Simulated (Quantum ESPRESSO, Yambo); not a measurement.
# Excitons of PbI2 (P-3m1) on ever denser meshes, part 2 of 4

Wanted: excitons and ε₂ of PbI2 (P-3m1), with cost.

Quantum ESPRESSO 7.5 and Yambo 5.3.0; PBE and many-body steps on it, plane waves. Known limits of the many-body steps: not at the basis limit; no spin-orbit coupling in some runs; coarse k mesh; bindings not settled in the k mesh.

So far. Step 4 (Screening and self-energy, 3×3×2 mesh, 220 bands …): The gap on the mesh goes from 2.22 eV to 3.05 eV, a correction of +0.83 eV. Step 5 (Empty states on the mesh, 3×3×2 mesh, 114 bands): On this mesh the gap is 1.436 eV.

## (7) Excitons

Optical absorption needs the electron-hole interaction, solved here in a basis of vertical transitions on the mesh.

This step: Bethe-Salpeter equation on PBE with a scissors shift with spin-orbit coupling, plane waves, norm-conserving pseudopotentials.

bse3.in

```
optics
bss
bse
em1s
dipoles
rim_cut
RandQpts= 1000000
RandGvec= 1 RL
Chimod= "HARTREE"
BSKmod= "SEX"
BSEmod= "resonant"
BSSmod= "d"
BSENGexx= 20 Ry
BSENGBlk= 4 Ry
% BSEQptR
 1 | 1 |
%
% BSEBands
 49 | 58 |
%
% BEnRange
 0 | 4 | eV
%
% BDmRange
 0.1 | 0.1 | eV
%
BEnSteps= 81
% BLongDir
 1 | 0 | 0 |
%
% BndsRnXs
 29 | 114 |
%
NGsBlkXs= 4 Ry
% LongDrXs
 1 | 1 | 1 |
%
% KfnQP_E
 0.828 | 1.0 | 1.0 |
%
WRbsWF
FFTGvecs= 34 Ry
```

The run is started by

```bash
$ OMP_NUM_THREADS=2 mpirun -n 8 yambo -F bse3.in -J bse3 -C bse3 > bse3.log
```

The log of the run:

```text
 Yambo, version 5.3.0

 [02] CORE Variables Setup
 =========================

  [... cell, symmetries and grids as in the set-up ...]

  [02.05] Energies & Occupations
  ==============================

  [X] === General ===
  [X] Electronic Temperature                        :  0.000000  0.000000 [eV K]
  [X] Bosonic    Temperature                        :  0.000000  0.000000 [eV K]
  [X] Finite Temperature mode                       : no
  [X] El. density                                   :  0.44670E+24 [cm-3]
  [X] Fermi Level                                   :  6.124442 [eV]

  [X] === Gaps and Widths ===
  [X] Conduction Band Min                           :  1.435792 [eV]
  [X] Valence Band Max                              :  0.000000 [eV]
  [X] Filled Bands                                  :   56
  [X] Empty Bands                                   :   57  114
  [X] Direct Gap                                    :  1.435792 [eV]
  [X] Direct Gap localized at k                     :  2
  [X] Indirect Gap                                  :  1.435792 [eV]
  [X] Indirect Gap between kpts                     :  2  2
  [X] Last valence band width                       :  0.786716 [eV]
  [X] 1st conduction band width                     :  2.003242 [eV]

 [03] Transferred momenta grid and indexing
 ==========================================

 [BZ sampling] Q-grid is User defined and/or read from the database

 IBZ Q-points                                      :   6
 BZ  Q-points                                      :  18

 K/Q-points units:
 rlu = crystal or reduced units; cc = cartesian coordinates; iku = interal k-units

 Q [1]          [rlu]:  0.000000  0.000000  0.000000
 Q [2]          [rlu]:  0.000000  0.000000 -0.500000
 Q [3]          [rlu]:  0.30842E-17  0.33333       0.0000
 Q [4]          [rlu]:  0.30842E-17  0.33333     -0.50000
 Q [5]          [rlu]:  0.333333  0.333333  0.000000
 Q [6]          [rlu]:  0.333333  0.333333 -0.500000

  [03.01] X + BSE indexes
  =======================

   [03.01.01] Sigma indexes
   ========================

 [04] Coloumb potential Random Integration (RIM)
 ===============================================

  [04.01] RIM initialization
  ==========================

  * Diagonal components only detected *

  8 x (sBL volume)        :  0.130312 [a.u.]
  sBZ random points       :  1000000
  Points outside the sBZ  :   7994252
  RL volume               :  0.293202 [a.u.]
  Integrated volume       :  0.293413 [a.u.]

  [04.02] RIM integrals
  =====================

  Gamma point sphere radius             :  0.091963 [a.u.]
  Points outside the sphere             :   799529
  [Int_sBZ(q=0) 1/q^2]*(Vol_sBZ)^(-1/3) =:  7.706549
                                 should be <:  7.795600

  Summary of Coulomb integrals for non-metallic bands |Q|[au] RIM/Bare

  Q [1] 0.100000E-4 0.988577 * Q [2] 0.238277 1.019281
  Q [3] 0.280958 1.076476 * Q [4] 0.368393 1.046958
  Q [5] 0.486633 1.027045 * Q [6] 0.541837 1.021640

 [05] External/Internal QP corrections
 =====================================

 [QP_apply] Action to be applied: USER defined scissor

  [05.01]  QP corrections report
  ==============================

  [K+QP] === General ===
  [K+QP] Electronic Temperature                     :  0.000000  0.000000 [eV K]
  [K+QP] Bosonic    Temperature                     :  0.000000  0.000000 [eV K]
  [K+QP] Finite Temperature mode                    : no
  [K+QP] El. density                                :  0.44670E+24 [cm-3]
  [K+QP] Fermi Level                                :  0.000000 [eV]

  [K+QP] === Gaps and Widths ===
  [K+QP] Conduction Band Min                        :  2.263792 [eV]
  [K+QP] Valence Band Max                           :  0.000000 [eV]
  [K+QP] Filled Bands                               :   56
  [K+QP] Empty Bands                                :   57  114
  [K+QP] Direct Gap                                 :  2.263792 [eV]
  [K+QP] Direct Gap localized at k                  :  2
[...]

 [11] Game Over & Game summary
```

Numbers from this step:

* transitions in the window: 288
* direct gap of the transition levels: 2.264 eV
* lowest state: 1.869 eV
* first strong exciton (over a fiftieth of the strongest listed): 1.877 eV
* binding of the lowest state below the direct gap: 0.3952 eV
* Coulomb term of one mesh cell: 0.4050 eV

The binding is 0.98 times the screened Coulomb term of one mesh cell (0.41 eV), so it is not shown settled.

The lowest state lies at 1.869 eV, 0.395 eV under the direct gap.

Lines within 3 meV are set at the lowest of them, and the highest group, which the list may cut short, is left out. Exciton lines, with heights relative to the strongest:

```csv
position (eV),lines merged,"strength, relative"
1.869,1,0.0
1.877,2,100
1.915,1,0.0
2.423,2,66
2.429,2,57
2.635,1,0.0
2.645,2,0.0
2.664,1,0.0
2.706,2,0.5
2.714,2,0.5
2.863,1,0.0
2.897,2,94
2.926,2,21
2.931,2,24
```

Field along x; broadening 0.1 eV; transition window only. Limits: finite bands, cutoff and mesh; coarse k mesh; exciton not shown settled in the k mesh. ε₂ against photon energy; read off at these points:

```
photon energy (eV)     BSE  no electron-hole interaction
              0.00  0.0984                        0.0622
              0.10   0.107                        0.0665
              0.20   0.117                        0.0713
              0.30   0.129                        0.0767
              0.45   0.150                        0.0860
              0.55   0.167                        0.0933
              0.65   0.188                         0.102
              0.75   0.214                         0.111
              0.85   0.245                         0.123
              0.95   0.286                         0.136
              1.10   0.371                         0.161
              1.20   0.456                         0.183
              1.30   0.578                         0.209
              1.40   0.769                         0.244
              1.50    1.10                         0.290
              1.60    1.75                         0.353
              1.75    5.07                         0.509
              1.85    11.8                         0.699
              1.90    12.1                         0.846
              1.95    8.70                          1.06
              2.05    4.31                          1.86
              2.15    3.55                          4.14
              2.25    4.94                          8.96
              2.40    15.0                          3.69
              2.45    15.2                          2.70
              2.50    11.0                          2.21
              2.60    5.94                          2.08
              2.70    5.80                          2.94
              2.80    9.98                          6.02
              2.90    19.1                          7.95
              3.05    11.2                          4.26
              3.15    6.54                          5.81
              3.25    5.40                          9.49
              3.35    8.11                          13.9
              3.45    10.4                          22.1
              3.55    6.22                          12.2
              3.70    3.78                          5.01
              3.80    3.92                          5.07
              3.90    3.92                          8.85
              4.00    6.39                          9.71
```

## (8) Empty states on the mesh, 3×3×4 mesh, 114 bands

This step: Quantum ESPRESSO 7.5; DFT, PBE with spin-orbit coupling, plane waves, norm-conserving pseudopotentials.

pw.in

```
&control
  calculation = 'nscf'
  prefix = 'x'
  outdir = 'o'
  pseudo_dir = 'pseudo'
/
&system
  ibrav = 0
  nat = 3
  ntyp = 2
  ecutwfc = 76.0
  nbnd = 114
  force_symmorphic = .true.
  noncolin = .true.
  lspinorb = .true.
/
&electrons
  conv_thr = 1e-9
  electron_maxstep = 80
  diago_full_acc = .true.
  diago_thr_init = 5e-6
/
ATOMIC_SPECIES
  Pb 207.2 Pb.upf
  I 126.9 I.upf
CELL_PARAMETERS angstrom
  4.5550000000 0.0000000000 0.0000000000
  -2.2775000000 3.9447457142 0.0000000000
  0.0000000000 0.0000000000 6.9770000000
ATOMIC_POSITIONS crystal
  Pb 0.0000000000 0.0000000000 0.0000000000
  I 0.3333333333 0.6666666667 0.2650000000
  I 0.6666666667 0.3333333333 0.7350000000
K_POINTS automatic
  3 3 4 0 0 0
```

The run is started by

```bash
$ OMP_NUM_THREADS=1 mpirun -n 16 pw.x -nk 4 -in pw.in > pw.out
```

The log of the run:

```text
[banner, memory and clock lines left out]
Program PWSCF v.7.5 starts

     Atomic positions and unit cell read from directory:
     o/x.save/

     Message from routine setup:
     using ibrav=0 with symmetry is DISCOURAGED, use correct ibrav instead

     bravais-lattice index     =            0
     lattice parameter (alat)  =       8.6077  a.u.
     unit-cell volume          =     846.0046 (a.u.)^3
     number of atoms/cell      =            3
     number of atomic types    =            2
     number of electrons       =        56.00
[...]
[... 3 further rows ...]
[...]
27.2602  27.2605

          k = 0.0000 0.0000-0.3264 (  9468 PWs)   bands (ev):

  -132.4509-132.4509 -90.8872 -90.8872 -68.5580 -68.5580 -68.5568 -68.5568
[...]
14.8960  14.8960  16.3194  16.3194  16.3319  16.3319  16.5606  16.5606
     [... 3 further rows ...]
    26.6527  26.6527  26.9455  26.9455  27.0231  27.0231  27.6612  27.6612
    27.7597  27.7603

          k = 0.0000 0.3849 0.0000 (  9457 PWs)   bands (ev):

     [... further k-points ...]

     highest occupied, lowest unoccupied level (ev):     6.1244    7.5602

     XML data file, pseudopotentials, collected wavefunctions
```

Wall time 17 s (16 MPI ranks); peak memory 1.6 GiB; 4.4 min of CPU time.

Numbers from this step:

```
gap                                                           : 1.436 eV
k of the valence top                                          : 0, 0, -0.5
k of the conduction bottom                                    : 0, 0, -0.5
least direct gap                                              : 1.436 eV
k points computed                                             : 10
lowest point of the top converged band, above the valence top : 18.98 eV
```

On this mesh the gap is 1.436 eV.

## (9) Conversion and set-up

This step: Yambo 5.3.0; conversion and set-up on PBE with spin-orbit coupling, plane waves, norm-conserving pseudopotentials.

The run is started by

```bash
$ (cd o/x.save; p2y > p2y.log; mv SAVE ../..); yambo > setup.log
```

The log of the run:

```text
 Yambo, version 5.3.0

 [02] CORE Variables Setup
 =========================

  [02.01] Unit cells
  ==================

  Cell kind             :  HCP
  Atoms in the cell     :  Pb  I
  number of Pb atoms    :  1
  number of I  atoms    :  2

  List of atomic masses
  Mass of Pb    :  207.2000
  Mass of I     :  126.9000

  List of atomic coordinates    : [cc]
  Pb1       :  0.000000  0.000000  0.000000  order 1
  I1       : -0.43039E-09   4.9697       3.4939      order 2
  I2       :  4.303851  2.484830  9.690695  order 3

[...]
IBZ Q-points                                      :  10
 BZ  Q-points                                      :   36

 K/Q-points units:
 rlu = crystal or reduced units; cc = cartesian coordinates; iku = interal k-units

 Q [ 1]         [rlu]:  0.000000  0.000000  0.000000
 Q [ 2]         [rlu]:  0.000000  0.000000  0.250000
 Q [ 3]         [rlu]:  0.000000  0.000000 -0.500000
[...]
Q [ 8]         [rlu]:  0.333333  0.333333  0.250000
 Q [ 9]         [rlu]:  0.333333  0.333333 -0.500000
 Q [10]         [rlu]:  0.30842E-17  0.33333     -0.25000

  [03.01] X indexes
  =================

   [03.01.01] Sigma indexes
   ========================

 [06] Game Over & Game summary
```

[end of part 2 of 4]

[Paths, hosts, dates, memory and timing lines, banners, echoed tables and standing remarks are left out of the program output.]

[Logs are printed without paths, hosts, clocks, repeated set-up lines and the standing remarks that a program may print on its own settings, such as how far it seeks lower states.]

[Runs of the session that timed out or met a known fault of the program may be left out.]

[Hosts, paths, dates, database ids (printed as entryN), source tags and the programs' standing remarks are cut or masked in the printed files.]
